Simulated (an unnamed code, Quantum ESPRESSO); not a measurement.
# Simulated XPS, UPS and emission spectra of InPd, part 2 of 2

Aim: the valence spectrum of InPd from He I to hard X-rays, and which orbitals make each feature.

The unnamed code and Quantum ESPRESSO 7.5; DFT, PBEsol, plane-wave PAW, default files, scalar-relativistic (the session's first sound run).

So far. Step 2 (The base run): At the Fermi level the DOS is 0.75 states/eV a cell, and on the broadened curves In 5p holds 44 % of the total there.

## (4) With LDA

This step: DFT, LDA, plane-wave PAW, default files, scalar-relativistic (unnamed code).

The run is repeated with LDA on the same cell, to see how much the levels hang on the functional.

input.yaml

```yaml
crystal:
  lattice:
    - [3.27188478, 0.0, 0.0]
    - [0.0, 3.27188478, 0.0]
    - [0.0, 0.0, 3.27188478]
  atoms:
    - { symbol: In, position: [0.0, 0.0, 0.0] }
    - { symbol: Pd, position: [0.5, 0.5, 0.5] }
kpoints:
  mp_grid: { grid: [12, 12, 12] }
  band_path:
    path:
      - [[0.0, 0.0, 0.0], [0.0, 0.5, 0.0], [0.5, 0.5, 0.0], [0.0, 0.0, 0.0], [0.5, 0.5, 0.5], [0.0, 0.5, 0.0]]
      - [[0.5, 0.5, 0.5], [0.5, 0.5, 0.0]]
    npoints: 15
scf:
  occupations: { method: fermi_dirac, width: 0.05 }
  n_extra_bands: 8
hamiltonian:
  xc: lda
  pseudopotentials: { kind: paw }
output:
  forces: true
  stress: true
  dos:
    projected: true
    de: 0.05
    e_range: [-28, 12]
    nscf_kmesh: { grid: [20, 20, 20] }
  fatbands: true
```

The run is started by

```sh
> dft run input.yaml --threads 4 --pin off --max-ram 8192MiB --backend cpu --events-out ev --progress --plain --runs-dir out
```

Elapsed: 2.7 s, on 4 threads of AMD EPYC 9B14 (Zen 4), shared host; peak memory 0.45 GiB; 8.4 s of CPU time.

This step gave:

```
free energy                                    : -12302.7919 eV
energy at zero smearing                        : -12302.7886 eV
smearing term TS                               : 0.006587 eV
Fermi energy                                   : 16.36 eV
pressure                                       : -6.843 GPa
share of occupied states in no projected shell : 0.004 of the occupied states in the window
DOS at the Fermi level                         : 0.8258 states/eV/cell
```

Electronic bands along the path, in eV, zero at the Fermi level; # counts the bands kept:

```csv
point,#3,#4,#5,#6,#7,#8,#9,#10
Γ,-3.81,-2.27,-2.27,-2.27,4.14,4.14,4.14,9.17
0.53 of the way,-3.80,-2.88,-2.88,-2.32,0.17,6.15,6.15,9.92
X,-3.80,-3.27,-3.27,-2.35,-1.12,9.45,9.45,10.00
0.53 of the way,-3.33,-2.95,-2.88,-2.54,-1.16,3.86,5.13,9.39
M,-2.68,-2.68,-2.34,-2.34,-1.69,1.38,2.41,9.30
0.53 of the way,-3.52,-3.17,-2.82,-2.47,1.40,2.20,6.86,9.53
Γ,-3.81,-2.27,-2.27,-2.27,4.14,4.14,4.14,9.17
0.47 of the way,-3.61,-2.92,-2.90,-2.90,2.62,2.79,2.79,10.03
R,-4.88,-1.65,-1.65,-0.29,3.81,3.81,3.81,4.40
0.53 of the way,-3.92,-3.03,-2.57,-1.54,-0.82,4.04,5.63,6.23
X,-3.80,-3.27,-3.27,-2.35,-1.12,9.45,9.45,10.00
jump to R,-4.88,-1.65,-1.65,-0.29,3.81,3.81,3.81,4.40
0.47 of the way,-4.35,-2.58,-1.67,0.54,0.54,0.72,2.71,5.87
M,-2.68,-2.68,-2.34,-2.34,-1.69,1.38,2.41,9.30
```

Of the projections kept (In s, In p, Pd d, not projected), the largest for each band there; the rest of the weight can lie on other orbitals:

```csv
point,#3,#4,#5,#6,#7,#8,#9,#10
Γ,Pd d 0.99,Pd d 0.99,Pd d 0.99,Pd d 0.99,In p 0.95,In p 0.95,In p 0.95,not projected 0.99
X,Pd d 1.00,Pd d 0.95,Pd d 0.95,Pd d 1.00,Pd d 0.76,In p 0.92,In p 0.92,not projected 1.00
M,Pd d 0.99,Pd d 0.99,In p 0.97,In p 0.97,Pd d 1.00,In s 0.64,not projected 0.97,In p 0.95
Γ,Pd d 0.99,Pd d 0.99,Pd d 0.99,Pd d 0.99,In p 0.95,In p 0.95,In p 0.95,not projected 0.99
R,Pd d 0.81,Pd d 1.00,Pd d 1.00,In s 1.00,not projected 1.00,not projected 1.00,not projected 1.00,In p 0.81
X,Pd d 1.00,Pd d 0.95,Pd d 0.95,Pd d 1.00,Pd d 0.76,In p 0.92,In p 0.92,not projected 1.00
```

Simulated valence spectra by photon energy, shown to 13 eV, since a deeper line would dwarf them at some energies; the 100 % can be that line's tail at the edge; this run's widths, added to any smearing of the DOS itself: Gaussian 0.1 eV, Lorentzian 0.05 eV plus 0.08 an eV of depth. Table of intensity by binding energy, zero at the Fermi level; values in % of the maximum within 13 eV:

```csv
binding energy (eV),21.2 eV,100 eV,250 eV,1486.7 eV,5950 eV
-1,0.702,1.44,0.898,1.03,1.25
0,6.11,7.18,5.58,6.29,13.3
1,22.7,21.5,20.6,21.5,28.3
2,32.0,32.3,31.6,31.9,34.2
3,88.0,87.0,87.3,87.4,88.8
4,48.5,48.1,46.7,47.7,54.2
5,11.0,12.6,10.5,11.4,17.2
6,8.24,13.7,9.43,10.6,23.4
7,4.89,12.1,6.41,7.94,25.2
8,2.32,8.70,3.69,5.02,15.9
9,1.24,8.58,3.12,4.45,12.0
10,0.536,9.90,3.24,4.73,8.32
11,0.282,14.4,4.47,6.65,8.10
12,-,26.6,8.06,12.1,13.7
```

Spectra as before, but with a recipe of its own (widths, and in some runs the light), which changes peak heights and what is resolved: Gaussian 0.1 eV, Lorentzian 0.05 eV plus 0.08 times the binding energy, linear light, analyser at 0°, Fermi edge at 300 K; some photon energies differ too.

The two runs compared:

```csv
quantity,this run,base run,difference
DOS at the Fermi level (states/eV/cell),0.8258,0.7467,0.0791
```

## (5) Quantum ESPRESSO: self-consistent run

This step: DFT, PBEsol, plane waves, ultrasoft GBRV pseudopotentials, scalar-relativistic (Quantum ESPRESSO 7.5).

The main run's cell is run in Quantum ESPRESSO, with other potentials, to see which digits hang on the program.

scf.in

```
&control
  calculation = 'scf'
  prefix = 'pes'
  outdir = './tmp'
  pseudo_dir = './pp'
  tprnfor = .true.
  tstress = .true.
/
&system
  ibrav = 0
  nat = 2
  ntyp = 2
  ecutwfc = 40.0
  ecutrho = 200.0
  occupations = 'smearing'
  nbnd = 23
  smearing = 'fd'
  degauss = 0.00367
/
&electrons
  conv_thr = 2e-09
  mixing_beta = 0.5
  electron_maxstep = 120
/
ATOMIC_SPECIES
In 114.8180 in_pbesol_v1.4.uspp.F.UPF
Pd 106.4200 pd_pbesol_v1.4.uspp.F.UPF
CELL_PARAMETERS angstrom
 3.271884780 0.000000000 0.000000000
 0.000000000 3.271884780 0.000000000
 0.000000000 0.000000000 3.271884780
ATOMIC_POSITIONS crystal
In 0.000000000 0.000000000 0.000000000
Pd 0.500000000 0.500000000 0.500000000
K_POINTS automatic
12 12 12 0 0 0
```

The run is started by

```sh
> OMP_NUM_THREADS=1 mpirun -n 4 pw.x -nk 4 -in scf.in > scf.out
```

Numbers from this step:

* free energy: -4515.7689 eV
* Fermi energy: 16.14 eV
* pressure: -3.955 GPa

The run ends at a pressure of -3.95 GPa.

## (6) Quantum ESPRESSO: denser mesh

The levels for the density of states are solved on the fixed potential, without another SCF cycle.

nscf.in, as its differences from scf.in of step 5:

```diff
@@ -1,3 +1,3 @@
 &control
-  calculation = 'scf'
+  calculation = 'nscf'
   prefix = 'pes'
@@ -5,4 +5,3 @@
   pseudo_dir = './pp'
-  tprnfor = .true.
-  tstress = .true.
+  verbosity = 'high'
 /
@@ -23,2 +22,3 @@
   electron_maxstep = 120
+  diago_full_acc = .true.
 /
@@ -35,2 +35,2 @@
 K_POINTS automatic
-12 12 12 0 0 0
+18 18 18 0 0 0
```

The run is started by

```sh
> OMP_NUM_THREADS=1 mpirun -n 4 pw.x -nk 4 -in nscf.in > nscf.out
```

This step gave:

```yaml
fermi_energy: 16.17 eV
```

## (7) Projected DOS and spectra

projwfc.x splits the states by atom and shell, which the spectra need, since each shell has its own cross section.

projwfc.in

```
&projwfc
  prefix = 'pes'
  outdir = './tmp'
  filpdos = 'pes'
  ngauss = 0
  degauss = 0.00735
  DeltaE = 0.05
  Emin = -11.83
  Emax = 28.17
/
```

The run is started by

```sh
> OMP_NUM_THREADS=1 mpirun -n 4 projwfc.x -nk 4 -in projwfc.in > projwfc.out
```

Numbers from this step:

```yaml
share_of_occupied_states_in_no_projected_shell: 0.0013 of the occupied states in the window
dos_at_the_fermi_level: 0.7847 states/eV/cell
```

The DOS has structure finer than the step of the table below, so its rows give means over 2 eV, whole bins alone (the curve runs from -16.6 to 12.0 eV). Peaks (eV: height): total -14.6: 27.3, -2.5: 6.21; Pd 4d -3.7: 4.00, -3.1: 4.83, -2.5: 5.84, -1.1: 1.01; In 5p -4.2: 0.668, 4.8: 0.48, 5.6: 0.495, 7.3: 0.477; Pd 5p -6.6: 0.341, 7.6: 0.359, 9.5: 0.359, 11.2: 0.603; In 5s -6.3: 0.372, 1.9: 0.366, 2.5: 0.286, 3.4: 0.199.

The DOS by E, zero at the Fermi level; means over each step; values in states/eV/cell:

```csv
E (eV),total,Pd 4d,In 5p,Pd 5p,In 5s,Pd 5s,In 4d
-14,4.96,0.0186,0.00753,0.0189,0.00189,0.00901,4.91
-12,0,0,0,0,0,0,0
-10,0.0849,3.1e-4,0.00548,0.0257,0.0258,0.0269,1.0e-4
-8,0.366,0.0213,0.0421,0.153,0.0991,0.0454,0.00242
-6,0.638,0.218,0.0902,0.129,0.169,0.0233,0.00577
-4,2.71,2.16,0.355,0.109,0.0157,0.0503,0.0146
-2,2.27,1.99,0.119,0.110,0.00768,0.0278,0.0125
0,0.715,0.298,0.193,0.115,0.0586,0.0449,0.00396
2,0.735,0.125,0.205,0.0933,0.203,0.0975,0.00371
4,0.808,0.0680,0.317,0.157,0.0986,0.147,0.00426
6,0.872,0.0508,0.407,0.166,0.0461,0.165,0.00328
8,0.821,0.0256,0.354,0.235,0.0271,0.122,0.00242
10,0.991,0.0107,0.222,0.353,0.0499,0.0957,0.00206
```

Simulated valence spectra by photon energy, shown to 13 eV, since a deeper line would dwarf them at some energies; the 100 % can be that line's tail at the edge; this run's widths, added to any smearing of the DOS itself: Gaussian 0.1 eV, Lorentzian 0.2 eV. The intensity by binding energy, zero at the Fermi level; values in % of the maximum within 13 eV:

```csv
binding energy (eV),21.2 eV,150 eV,600 eV,1486.7 eV,5950 eV
-1.0,0.577,0.624,0.625,0.644,0.759
-0.5,0.957,1.03,1.01,1.05,1.30
0.0,4.31,4.82,4.38,4.70,7.20
0.5,10.4,11.1,10.4,10.9,14.9
1.0,17.9,18.4,17.8,18.3,21.8
1.5,11.2,11.5,11.3,11.4,12.8
2.0,26.8,26.9,26.8,26.9,27.8
2.5,93.4,93.4,93.4,93.4,93.4
3.0,88.0,87.9,87.6,87.8,88.9
3.5,61.0,61.0,60.6,60.9,62.8
4.0,50.1,50.6,49.9,50.6,55.3
4.5,25.4,26.0,25.1,25.9,31.5
5.0,8.13,8.68,8.17,8.61,11.8
5.5,5.77,6.67,6.01,6.47,10.3
6.0,7.26,9.43,8.02,8.81,16.3
6.5,6.86,10.7,8.31,9.60,22.0
7.0,2.90,5.43,3.88,4.79,13.2
7.5,1.53,3.32,2.26,2.91,8.86
8.0,0.914,2.36,1.56,2.08,6.74
8.5,0.607,1.91,1.24,1.69,5.72
9.0,0.413,1.59,1.06,1.44,4.84
9.5,0.285,1.34,0.962,1.28,4.04
10.0,0.193,0.975,0.888,1.10,2.70
10.5,0.146,0.619,0.872,0.975,1.31
11.0,0.124,0.680,1.05,1.16,1.40
11.5,-,0.834,1.35,1.49,1.73
12.0,-,1.11,1.85,2.05,2.33
12.5,-,1.63,2.77,3.07,3.46
```

Spectra as before, but with a recipe of its own (widths, and in some runs the light), which changes peak heights and what is resolved: Gaussian 0.1 eV, Lorentzian 0.2 eV plus 0 times the binding energy, unpolarised light, analyser at 60°, Fermi edge at 77 K; some photon energies differ too.

## (8) Quantum ESPRESSO: bands

The bands are solved at chosen points on the fixed potential.

bands.in, as its differences from nscf.in of step 6:

```diff
@@ -1,3 +1,3 @@
 &control
-  calculation = 'nscf'
+  calculation = 'bands'
   prefix = 'pes'
@@ -34,3 +34,12 @@
 Pd 0.500000000 0.500000000 0.500000000
-K_POINTS automatic
-18 18 18 0 0 0
+K_POINTS crystal
+92
+ 0.00000000 0.00000000 0.00000000 1
+ 0.00000000 0.03333333 0.00000000 1
+ 0.00000000 0.06666667 0.00000000 1
+ 0.00000000 0.10000000 0.00000000 1
+ 0.00000000 0.13333333 0.00000000 1
+ 0.00000000 0.16666667 0.00000000 1
+ ! [... 84 more points ...]
+ 0.50000000 0.50000000 0.03333333 1
+ 0.50000000 0.50000000 0.00000000 1
```

The run is started by

```sh
> OMP_NUM_THREADS=1 mpirun -n 4 pw.x -nk 4 -in bands.in > bands.out
```

The electronic bands at the labelled points (eV, zero at the Fermi level; # counts the bands kept):

```csv
point,#3,#4,#5,#6,#7,#8,#9,#10
Γ,-3.82,-2.28,-2.28,-2.28,4.16,4.16,4.16,9.31
0.53 of the way,-3.82,-2.89,-2.89,-2.33,0.18,6.18,6.18,9.97
X,-3.82,-3.28,-3.28,-2.37,-1.13,9.49,9.49,10.02
0.53 of the way,-3.35,-2.96,-2.89,-2.55,-1.16,3.89,5.15,9.48
M,-2.69,-2.69,-2.37,-2.37,-1.70,1.43,2.44,9.45
0.47 of the way,-3.44,-3.21,-2.87,-2.52,0.87,2.11,7.51,8.52
Γ,-3.82,-2.28,-2.28,-2.28,4.16,4.16,4.16,9.31
0.47 of the way,-3.63,-2.93,-2.91,-2.91,2.70,2.79,2.79,10.13
R,-4.89,-1.66,-1.66,-0.13,3.78,3.78,3.78,4.37
0.53 of the way,-3.93,-3.05,-2.58,-1.55,-0.83,4.12,5.63,6.27
X,-3.82,-3.28,-3.28,-2.37,-1.13,9.49,9.49,10.02
jump to R,-4.89,-1.66,-1.66,-0.13,3.78,3.78,3.78,4.37
0.47 of the way,-4.37,-2.59,-1.68,0.52,0.52,0.81,2.73,5.91
M,-2.69,-2.69,-2.37,-2.37,-1.70,1.43,2.44,9.45
```

Of the bands kept, 2 cross the Fermi level on this path.

## (9) Cross-check between programs

Each program ran the same cell and functional with its own potentials and basis. Levels are from each run's zero of energy.

```csv
quantity,unnamed code,QE
```

## (10) Summary of results

| Quantity | Value |
| --- | --- |
| least gap on the mesh and the path | under 0.05 eV or none |
| strongest listed peak within 13 eV of the zero, at 1486.7 eV | 2.5 eV binding, mostly Pd 4d |
| strongest listed peak within 13 eV of the zero, at 21.2 eV | 2.5 eV binding, mostly Pd 4d |
| Pd 4d centre of the filled part | -3.20 eV (9.4 states an atom) |
| PBEsol (3.5 s on 4 threads) | no clear gap, highest Al Kα peak within 13 eV at 2.5 eV (Pd 4d) |
| spin–orbit (25 s on 4 threads) | no clear gap, highest Al Kα peak within 13 eV at 2.6 eV (Pd 4d) |
| LDA (2.7 s on 4 threads) | no clear gap, highest Al Kα peak within 13 eV at 2.5 eV (Pd 4d) |
| qe | no clear gap, highest Al Kα peak within 13 eV at 2.6 eV (Pd 4d) |

What this shows: InPd is without a gap at the base level, and its valence spectrum changes with photon energy as the shells' cross sections do. At 21.2 eV the valence spectrum has its highest listed peaks within 10.8 eV at 2.5 eV (Pd 4d), 3.0 eV (Pd 4d) and 3.7 eV (Pd 4d). At 1486.7 eV the valence spectrum has its highest listed peaks within 13 eV at 2.5 eV (Pd 4d), 3.0 eV (Pd 4d) and 3.7 eV (Pd 4d), and the deeper In 4d line at 14.6 eV is higher still (without the spin–orbit splitting that a measurement shows). The shell named is the one with most of the intensity, cross sections included, not always the one with most states there. At 21.2 eV the area is led by Pd 4d (97 %), at 5950 eV by In 4d (62 %), a shell that the model's window at 21.2 eV leaves out. These are Kohn–Sham levels; self-energy shifts and satellites are missing. Semilocal functionals underbind filled localised shells, so the In 4d and Pd 4d peak should lie deeper in a measurement, and spin–orbit coupling splits d and f lines of heavy atoms. Each run has its own recipe for the spectra (widths, photon energies, in some runs the light), so peak heights and places can differ between runs for that reason too. The structure comes from a computed Materials Project entry, not from a measurement.

[Logs are printed without paths, hosts, clocks, repeated set-up lines and the standing remarks that a program may print on its own settings, such as how far it seeks lower states.]

[Hosts, paths, dates, database ids (printed as entryN), source tags and the programs' standing remarks are cut or masked in the printed files.]

[Maps of the electrostatic potential energy from the unnamed code leave out the sawtooth potential of an applied field or a dipole correction, so their vacuum need not be flat; work functions include it.]

[Peak lists hold at most the 14 tallest peaks of each spectrum; further lines can be left out.]
